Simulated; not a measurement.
## Bands by layer and vacuum level of the (111) face of fcc Ir (9-atom slab)

How far below the vacuum do the levels of the (111) face of fcc Ir (9-atom slab) lie, and where along the normal do they sit? Spin–orbit coupling is left out of the bands unless a step names it.

From the literature, measured:
- Work function, clean Ir(111): 5.79 eV (monochromatic two-photon photoemission, low-energy cutoff; clean Ir(111) single-crystal surface). “Trapping Surface Electrons on Graphene Layers and Islands”, 2011, arxiv:1109.1948.
- Work function, clean Ir(111): 5.7 eV (clean metal surface, literature; Literature value; table row is inconsistent (5.70 minus 0.8 is not the listed 5.10), so a misprint is possible). Quoted in “Low-Energy Electron Reflectivity of Graphene on Copper and other Substrates”, 2013, arxiv:1303.2904.
- Band energy, onset of hole-like surface state of clean Ir(111) against Fermi level: -380 meV (scanning tunnelling spectroscopy dI/dV; clean single crystal, sputtered and annealed in UHV; 5 K; step onset in dI/dV of a hole-like surface state, not a bulk band edge). “Epitaxial hexagonal boron nitride on Ir(111): A work function template”, 2014, arxiv:1404.7371.

Calculated with an electronic-structure code; DFT, PBEsol, plane-wave PAW, default files, scalar-relativistic.

This is a report of a sequence of runs, with most program output left out.

The database entry behind the starting cell differs from later determinations by our own check (0.1 to 0.3 % short, probably kX units), so it need not match the best structure at ambient conditions.

In doubt: too few empty bands were carried (step 3), so the values of those runs are not to be relied on.

## 1. Set-up

The structure is cubic, space group Fm-3m (No. 225). The conventional cell has a = 3.831 Å, b = 3.831 Å, c = 3.831 Å, α = 90.00°, β = 90.00°, γ = 90.00°. Ir has 12 Ir at 2.71 Å nearest.

Coordinates:

```cif
data_structure
_symmetry_space_group_name_H-M 'P 1'
_symmetry_Int_Tables_number 1
_cell_length_a 2.7091
_cell_length_b 2.7091
_cell_length_c 2.7091
_cell_angle_alpha 60.000
_cell_angle_beta 60.000
_cell_angle_gamma 60.000
_cell_volume 14.06
loop_
_atom_site_label
_atom_site_type_symbol
_atom_site_fract_x
_atom_site_fract_y
_atom_site_fract_z
_atom_site_occupancy
Ir1 Ir 0.00000 0.00000 0.00000 1
```

## 2. The crystal that the slab is cut from

The crystal itself, as given and without relaxation, is the reference for what the surface changes.

input.yaml reads:

```yaml
crystal:
  lattice:
    - [0.0, 1.9156, 1.9156]
    - [1.9156, 0.0, 1.9156]
    - [1.9156, 1.9156, 0.0]
  atoms:
    - { symbol: Ir, position: [0.0, 0.0, 0.0] }
kpoints:
  mp_grid: { grid: [10, 10, 10] }
scf:
  occupations: { method: fermi_dirac, width: 0.05 }
  n_extra_bands: 4
hamiltonian:
  xc: pbesol
  pseudopotentials: { kind: paw }
output:
  forces: true
  stress: true
```

Launch:

```sh
$ dft run input.yaml --threads 4 --pin off --max-ram 12288MiB --backend cpu --events-out ev --progress --plain --runs-dir out
```

Elapsed: 0.39 s, on 4 threads of Arm Neoverse V1, shared host; peak memory 0.26 GiB; 0.84 s of CPU time.

Numbers from this step:

* free energy: -11799.0428 eV
* energy at zero smearing: -11799.0383 eV
* smearing term TS: 0.008849 eV
* Fermi energy: 25.94 eV
* symmetry operations: 48
* pressure: -0.1825 GPa

The run ends at a pressure of -0.18 GPa.

## 3. Relaxing the atoms

System of this step: Ir. The cell holds 9 atoms: 9 Ir. Its edges and angles: a = 2.709 Å, b = 2.709 Å, c = 30.696 Å, α = 90.0°, β = 90.0°, γ = 60.0°. It derives from Ir. How the cell was made: stoichiometric; both faces alike. Regions: L1, 1 atom (1 Ir); L2, 1 atom (1 Ir); L3, 1 atom (1 Ir); mid, 1 atom (1 Ir); rest, 5 atoms (5 Ir). Vacuum lies along c.

The cut or typed positions aren't at rest, and spectra shift with geometry, so the relaxation comes first. 3 atoms are held to stand for the bulk.

input.yaml reads:

```yaml
crystal:
  lattice:
    - [2.7090675001, 0.0, 0.0]
    - [1.35453375, 2.3461212756, 0.0]
    - [0.0, 0.0, 30.6955548106]
  atoms:
    - { symbol: Ir, position: [0.0, 0.0, 0.788242954] }
    - { symbol: Ir, position: [0.333333333, 0.333333333, 0.716182216] }
    - { symbol: Ir, position: [0.666666667, 0.666666667, 0.644121477] }
    - { symbol: Ir, position: [0.0, 0.0, 0.572060739] }
    - { symbol: Ir, position: [0.333333333, 0.333333333, 0.5] }
    - { symbol: Ir, position: [0.666666667, 0.666666667, 0.427939261] }
    - { symbol: Ir, position: [0.0, 0.0, 0.355878523] }
    - { symbol: Ir, position: [0.333333333, 0.333333333, 0.283817784] }
    - { symbol: Ir, position: [0.666666667, 0.666666667, 0.211757046] }
kpoints:
  mp_grid: { grid: [12, 12, 1] }
scf:
  occupations: { method: fermi_dirac, width: 0.05 }
  n_extra_bands: 9
hamiltonian:
  xc: pbesol
  pseudopotentials: { kind: paw }
output:
  forces: true
  write_potential: true
  volumetric_format: []
relax:
  f_tol: 0.03
  max_steps: 45
  constraints: [{ sites: [3, 4, 5] }]
```

Wall time 20 s (4 threads); peak memory 0.77 GiB; 76 s of CPU time.

Step by step:

```csv
step,energy less that of the first step (eV),largest force component (eV/Å)
1,0.0000,0.5368
2,0.0517,1.0081
3,-0.0289,0.0685
4,-0.0294,0.0033
```

Relaxation step 2 was tried and not accepted.

The run keeps the 12 symmetry operations that it works with, so distortions that break them were not tested.

The atoms that moved most (Å):

```csv
atom,dx,dy,dz,length
Ir9,0.000,0.000,0.059,0.059
Ir1,0.000,0.000,-0.059,0.059
Ir8,0.000,0.000,0.011,0.011
Ir2,0.000,0.000,-0.011,0.011
```

This step gave:

```
free energy               : -106189.2864 eV
energy at zero smearing   : -106189.2585 eV
smearing term TS          : 0.05584 eV
Fermi energy              : 14.76 eV
symmetry operations       : 12
work function, upper face : 5.631 eV
work function, lower face : 5.631 eV
```

The relaxation ends 3.3 meV an atom lower, with a largest force component of 0.0033 eV/Å on the free atoms.

## 4. Bands by layer

The main run: bands along the zone's path, each state's share in the top and middle regions, the DOS and the planar potential.

input.yaml reads:

```yaml
crystal:
  lattice:
    - [2.7090675001, 0.0, 0.0]
    - [1.35453375, 2.3461212756, 0.0]
    - [0.0, 0.0, 30.6955548106]
  atoms:
    - { symbol: Ir, position: [0.0, 0.0, 0.786308667] }
    - { symbol: Ir, position: [0.3333333333, 0.3333333333, 0.7158290152] }
    - { symbol: Ir, position: [0.6666666667, 0.6666666667, 0.6441616909] }
    - { symbol: Ir, position: [0.0, 0.0, 0.572060739] }
    - { symbol: Ir, position: [0.3333333333, 0.3333333333, 0.5] }
    - { symbol: Ir, position: [0.6666666667, 0.6666666667, 0.427939261] }
    - { symbol: Ir, position: [0.0, 0.0, 0.3558383091] }
    - { symbol: Ir, position: [0.3333333333, 0.3333333333, 0.2841709848] }
    - { symbol: Ir, position: [0.6666666667, 0.6666666667, 0.213691333] }
kpoints:
  mp_grid: { grid: [18, 18, 1] }
scf:
  occupations: { method: fermi_dirac, width: 0.05 }
  n_extra_bands: 9
hamiltonian:
  xc: pbesol
  pseudopotentials: { kind: paw }
output:
  forces: true
  write_potential: true
  volumetric_format: []
  efg: { contact_densities: true }
  dos:
    projected: true
    de: 0.05
    e_range: [-30, 12]
    method: { smearing: { sigma: 0.15, scheme: gaussian } }
  eigenstates:
    kpoints:
      - [-0.33333333, 0.33333333, 0.0]
      - [-0.36666667, 0.31666667, 0.0]
      - [-0.4, 0.3, 0.0]
      - [-0.43333333, 0.28333333, 0.0]
      - [-0.46666667, 0.26666667, 0.0]
      - [0.5, 0.25, 0.0]
      # [... 40 more points ...]
      - [-0.36666667, 0.26666667, 0.0]
      - [-0.35, 0.3, 0.0]
    e_range: [-8.0, 4.0]
    unfold:
      supercell_matrix: [[1, 0, 0], [0, 1, 0], [0, 0, 1]]
      layers:
        axis: 3
        edges: [0.083379, 0.320004, 0.393686, 0.606314, 0.679995, 0.91662]
```

Run time: 26 s. Hardware: 4 threads; peak memory 1 GiB; 98 s of CPU time.

This step gave:

```yaml
free_energy: -106189.2198 eV
energy_at_zero_smearing: -106189.1801 eV
smearing_term_ts: 0.07935 eV
fermi_energy: 14.77 eV
zero_of_energy: Fermi level
share_of_occupied_states_in_no_projected_shell: 0.0222 of the occupied states in the window
dos_at_the_fermi_level: 9.350 states/eV/cell
work_function_upper_face: 5.628 eV
work_function_lower_face: 5.628 eV
```

A(k,E), total over k along the path and E. Zero: Fermi level.

Ten even steps from '0' (0.2 eV⁻¹) to '9' (21.3 eV⁻¹), each cell a mean:
```
211001321111111111134222112222
011010221112321111233111111100
001111122223232212332111121100
111111221234544222331200011111
222222221233443222311001011122
432222333321112323212121211124
122212234210001133211100011211
000122333210001233221112111220
222112223333223343321111122212
222210014654445653422211112222
011110233588888644444222222211
322224322248985322123322221133
332233222344344311121111111123
012333223321012332211111112110
223322233200000133211000011222
544333332000000011100000111344
433334420000000001111000011244
433122210000000001221011112334
433321120000000001222221222334
012321112000000011122222233210
000021001100000111112333332100
000001000110001210012222221000
```
Columns: k along the path (Å⁻¹) from 0 to 3.66; rows upwards: E (eV) from -7.7 to 0.144.

A(k,E), top over k along the path and E. Zero: Fermi level.

Ten even steps from '0' (0.04 eV⁻¹) to '9' (4.14 eV⁻¹), each cell a mean:
```
421101421122211112245233223334
111111242223442122343222212110
001222223235343223442211231200
222333322355555333331210022132
322221232243334433312111112113
221112235521112433312121212212
012212235210001243222100012311
000112344320101344242122211230
555334334455455455631221222135
545621014777876753432222122345
111131234587778645444222223211
322125543358985332123322232223
222233322343234311121122211222
012343323320001332211111111210
333321233100000123211000011233
555334331000000011110011112344
443334410000000001111100012355
443212320000000001222111123334
233332121000000003333433333332
011221103100000031122222233210
000011001300000311112233332100
000001100130003200112223221000
```
Columns: k along the path (Å⁻¹) from 0 to 3.66; rows upwards: E (eV) from -7.7 to 0.144.

A(k,E), middle over k along the path and E. Zero: Fermi level.

Ten even steps from '0' (0.03 eV⁻¹) to '9' (7.40 eV⁻¹), each cell a mean:
```
210001211111111111124211111222
010000121111111111233111111000
001001112222112211231110111100
001111211234443221231100011110
122232220124542212311001011121
643222343232123212311121211136
133222133111001123211100021121
000223223110001133122212111210
000000223411111342221111112200
000000024552225643322222112200
012100223589999744443222321210
322323212248985322133322221133
532243222344444311211111111124
013322223332113332211111112111
123332233310000233210000012321
543334343000000011110000001345
443333420000000001111000001244
332123210000000001211001012333
433321120000000001221110123334
023421111000000001122211233220
000131001100000021112344432200
000002000200000210123222222000
```
Columns: k along the path (Å⁻¹) from 0 to 3.66; rows upwards: E (eV) from -7.7 to 0.144.

Peaks of A(k,E) at the labelled points: for each region the eleven nearest the zero at most, each over 6 % of that point's highest, and the highest may be left out; weight and spread sum the levels within three half widths or 0.3 eV, so near peaks share levels. Peaks of the spectral function, the first 40 of 69 rows:

```csv
point,weight on,E (eV),A (1/eV),weight near the peak,rms spread of levels (eV)
K,total,-5.44,13.73,8,0.171
K,total,-5.16,8.522,5,0.135
K,total,-4.28,10.88,5,0.108
K,total,-4.06,10.67,7,0.158
K,total,-3.04,12.98,4,0.012
K,total,-1.84,13.41,6,0.072
K,total,-1.76,13.35,6,0.072
K,total,-1.28,7.253,2,0
K,total,-0.02,8.084,3,0.097
K,top,-5.92,2.614,0.68,0.012
K,top,-5.6,2.775,0.995,0.079
K,top,-5.16,3.18,1.243,0.124
K,top,-4.28,1.536,0.557,0.102
K,top,-3.96,1.655,0.685,0.111
K,top,-3.04,6.276,1.98,0.012
K,top,-1.86,1.503,0.585,0.069
K,top,-1.28,2.982,0.902,0
K,top,-0.02,2.518,0.868,0.083
K,middle,-6.46,5.632,2.167,0.091
K,middle,-5.92,4.309,1.114,0.012
K,middle,-5.44,6.446,2.598,0.079
K,middle,-4.26,5.764,2.734,0.104
K,middle,-4.08,4.614,2.983,0.134
K,middle,-1.76,6.655,2.888,0.07
K,middle,-1.3,0.803,0.124,0
K,middle,0,2.101,1.011,0.102
Γ,total,-4.38,8.764,3,0.145
Γ,total,-3.92,24.16,13,0.114
Γ,total,-3.8,24.77,17,0.175
Γ,total,-3.58,19.54,10,0.119
Γ,total,-3.1,14.49,4,0.001
Γ,total,-2.74,4.787,1,0
Γ,total,-1.64,5.044,1,0
Γ,total,-1.28,19.04,8,0.078
Γ,total,-0.76,8.116,2,0
Γ,total,-0.24,10.53,4,0.072
Γ,top,-3.94,4.824,2.574,0.11
Γ,top,-3.8,4.988,2.917,0.149
Γ,top,-3.56,2.867,1.811,0.135
Γ,top,-3.1,6.02,1.786,0.001
```

The DOS has structure finer than the step of the table below, so its rows give means over 0.5 eV, whole bins alone (the curve runs from -12.9 to -0.125 eV). Peaks (eV: height): total -6.42: 10.4, -3.62: 16.0, -1.73: 11.8; Ir 5d -6.42: 9.16, -3.62: 14.7, -1.73: 10.9; Ir 6s -7.42: 2.32, -3.73: 0.865; Ir 6p* -3.73: 0.445, -1.82: 0.454, -0.82: 0.378.

* holds the states left over by the projection beside any projected weight of its own. Table of DOS by E, zero at the Fermi level; means over each step; values in states/eV/cell:

```csv
E (eV),total,Ir 5d,Ir 6s,Ir 6p*
-12.0,0,0,0,0
-11.5,0.00393,0,0.00391,1.3e-5
-11.0,0.163,3.0e-4,0.162,9.7e-4
-10.5,0.391,0.00284,0.384,0.00424
-10.0,0.576,0.0121,0.555,0.00910
-9.5,0.771,0.0361,0.720,0.0150
-9.0,1.06,0.0992,0.937,0.0232
-8.5,1.57,0.339,1.20,0.0327
-8.0,4.01,2.14,1.82,0.0515
-7.5,7.31,5.02,2.20,0.0836
-7.0,9.63,7.76,1.76,0.106
-6.5,10.2,8.91,1.19,0.137
-6.0,8.21,7.52,0.546,0.150
-5.5,8.37,7.91,0.257,0.209
-5.0,9.76,9.12,0.400,0.244
-4.5,9.94,9.10,0.574,0.269
-4.0,12.7,11.6,0.757,0.380
-3.5,14.7,13.6,0.702,0.421
-3.0,12.1,11.0,0.693,0.414
-2.5,8.82,7.99,0.465,0.357
-2.0,9.74,8.84,0.515,0.391
-1.5,9.74,9.04,0.394,0.309
-1.0,9.20,8.49,0.399,0.308
-0.5,8.84,8.18,0.377,0.280
```

Sums over each group's atoms; a table of it gives point samples, which can step over narrow peaks. The DOS of the group by E, zero at the Fermi level; 7 of 10 lines; values in states/eV:

```csv
E (eV),other layers: Ir 5d,layer 3: Ir 5d,middle: Ir 5d,layer 2: Ir 5d,layer 1: Ir 5d,other layers: Ir 6s,layer 1: Ir 6s
-12.0,0,0,0,0,0,0,0
-11.5,0,0,0,0,0,1.9e-4,3.7e-6
-11.0,1.3e-4,2.3e-5,1.7e-5,3.8e-5,2.6e-5,0.0929,0.00220
-10.5,0.00131,2.2e-4,3.2e-4,2.9e-4,2.2e-4,0.198,0.00886
-10.0,0.00638,0.00111,0.00177,0.00162,8.1e-4,0.295,0.0216
-9.5,0.0224,0.00425,0.00403,0.00450,0.00245,0.413,0.0342
-9.0,0.0564,0.0127,0.0120,0.0107,0.00506,0.543,0.0452
-8.5,0.147,0.0425,0.0395,0.0256,0.0102,0.583,0.0589
-8.0,1.20,0.302,0.294,0.224,0.0650,0.996,0.111
-7.5,2.84,0.701,0.644,0.706,0.187,1.27,0.173
-7.0,4.54,1.04,0.937,1.07,0.326,0.994,0.201
-6.5,4.84,0.928,1.08,1.37,0.786,0.647,0.249
-6.0,4.23,0.760,0.752,0.985,0.665,0.282,0.111
-5.5,4.34,0.870,0.937,0.912,0.685,0.130,0.0348
-5.0,5.07,1.15,1.05,0.975,0.855,0.217,0.0477
-4.5,4.95,1.08,1.17,0.962,0.747,0.308,0.0547
-4.0,6.49,1.37,1.28,1.26,1.11,0.432,0.0746
-3.5,7.66,1.56,1.60,1.45,1.45,0.364,0.0907
-3.0,5.96,0.976,1.09,1.05,2.08,0.382,0.137
-2.5,4.39,0.708,0.751,0.800,1.19,0.227,0.0857
-2.0,4.79,1.01,0.949,0.769,1.12,0.280,0.122
-1.5,4.96,1.11,1.02,0.701,1.05,0.208,0.0757
-1.0,4.79,0.770,0.733,0.930,1.36,0.228,0.109
-0.5,4.39,0.806,0.890,0.928,1.11,0.200,0.0814
```

This run's widths, added to any smearing of the DOS itself: Gaussian 0.6 eV, Lorentzian 0.05 eV. The intensity by binding energy, zero at the Fermi level; values in % of the maximum within 13 eV:

```csv
binding energy (eV),21.2 eV,150 eV,1486.7 eV,5950 eV
-1.0,0.526,0.537,0.518,0.516
-0.5,3.08,3.17,3.01,2.98
0.0,31.0,31.9,30.2,29.9
0.5,61.4,63.0,60.1,59.6
1.0,66.4,68.2,64.8,64.3
1.5,68.8,68.9,68.5,68.3
2.0,68.3,68.7,67.9,67.9
2.5,67.3,69.6,65.6,65.2
3.0,86.9,90.9,84.1,83.5
3.5,99.7,99.9,99.4,99.3
4.0,86.8,85.2,88.1,88.5
4.5,69.3,66.9,71.1,71.7
5.0,67.0,65.0,68.3,68.4
5.5,59.7,57.9,60.7,60.7
6.0,58.0,57.4,59.1,59.6
6.5,63.9,64.2,65.9,67.5
7.0,54.3,53.8,58.4,61.6
7.5,36.1,37.0,40.2,44.3
8.0,16.2,18.0,19.2,22.8
8.5,4.16,6.08,5.78,8.29
9.0,1.33,3.00,2.39,4.27
9.5,0.662,1.99,1.47,2.92
10.0,0.377,1.38,0.988,2.10
10.5,0.231,0.891,0.647,1.40
11.0,0.145,0.427,0.336,0.682
11.5,-,0.141,0.131,0.185
12.0,-,0.0882,0.0884,0.0982
12.5,-,0.0738,0.0744,0.0805
```

[end of part 1 of 2]

[Logs are printed without paths, hosts, clocks, repeated set-up lines and the standing remarks that a program may print on its own settings, such as how far it seeks lower states.]

[Hosts, paths, dates, database ids (printed as entryN), source tags and the programs' standing remarks are cut or masked in the printed files.]

[Maps of the electrostatic potential energy from the program leave out the sawtooth potential of an applied field or a dipole correction, so their vacuum need not be flat; work functions include it.]
